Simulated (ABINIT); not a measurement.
Two runs on MgTe (Fm-3m).

It takes space group Fm-3m (No. 225, cubic). The conventional cell has a = 5.945 Å, b = 5.945 Å, c = 5.945 Å, α = 90.00°, β = 90.00°, γ = 90.00°. Nearest to Mg lie 6 Te at 2.97 Å. Nearest to Te lie 6 Mg at 2.97 Å. Farther neighbours and most contacts between anions are not listed.

```
Mg Te
1.0
     0.00000    2.97240    2.97240
     2.97240    0.00000    2.97240
     2.97240    2.97240    0.00000
Mg Te
1 1
Cartesian
  0.0000 0.0000 0.0000
  2.9724 2.9724 2.9724
```

The cell and positions are those that the Materials Project relaxed with its own functionals (PBE, PBE+U or r2SCAN), kept fixed. This is not the form that MgTe usually takes at ambient conditions. Spin-orbit coupling is left out unless a run names it.

The first (ABINIT, G0W0 on LDA, norm-conserving files, 4×4×4 mesh, 80 bands, screening to 130.6 eV, Godby-Needs plasmon pole) moved the gap on the mesh from 0.36 eV to 1.08 eV.

Q: What gap does the second give (ABINIT, evGW on LDA, norm-conserving files, 4×4×4 mesh, 80 bands, screening to 130.6 eV, Godby-Needs plasmon pole, carried to self-consistency)?

1.33 eV, that is +0.26 eV from the first. Updating W too weakens the screening and widens the gap further.

The 4×4×4 mesh is coarse for this cell, which bears on the long-range parts of exchange and screening.

In the updated screening the q = 0 part is built from Kohn-Sham bands under a rigid shift, the other q from the quasiparticle levels.

Wall times in the study that this comes from, which may hold more runs than are used here (ABINIT, LDA, MgTe, 2 atoms, cutoff 39 Ha), all on 8 MPI ranks of Arm Neoverse V1, shared host:

| run | k-mesh | bands | screening cutoff | frequencies | runs | wall time |
| --- | --- | --- | --- | --- | --- | --- |
| SCF | 6×6×6 | – | – | – | 1 | 8.8 s |
| states at fixed density | 4×4×4 | 88 | – | – | 1 | 9.9 s |
| screening | 4×4×4 | 80 | 4.8 Ha | plasmon pole | 1 | 14 s |
| G0W0 self-energy | 4×4×4 | 80 | 4.8 Ha | plasmon pole | 1 | 5 s |
| screening, one cycle | 4×4×4 | 80 | 4.8 Ha | plasmon pole | 6 | 4.2 to 13 s each |
| evGW self-energy, one cycle | 4×4×4 | 80 | 4.8 Ha | plasmon pole | 3 | 45 s each |

Each time is that of one step. Some steps read the files of earlier runs, which need not all be listed here.

[Paths, hosts, dates, memory and timing lines, banners, echoed tables and standing remarks are left out of the program output.]

[Logs are printed without paths, hosts, clocks, repeated set-up lines and the standing remarks that a program may print on its own settings, such as how far it seeks lower states.]

[Runs of the session that timed out or met a known fault of the program may be left out.]

[Hosts, paths, dates, database ids (printed as entryN), source tags and the programs' standing remarks are cut or masked in the printed files.]

[G0W0 gaps are taken among the corrected bands and points alone; a level outside them can change the order at an edge.]

[Where the unnamed code stands beside ABINIT at settings called matched, ABINIT's density can come from a denser mesh and the files from another edition; pairs whose starting gaps differed by over 0.03 eV were left out, so agreement reads better than it is.]
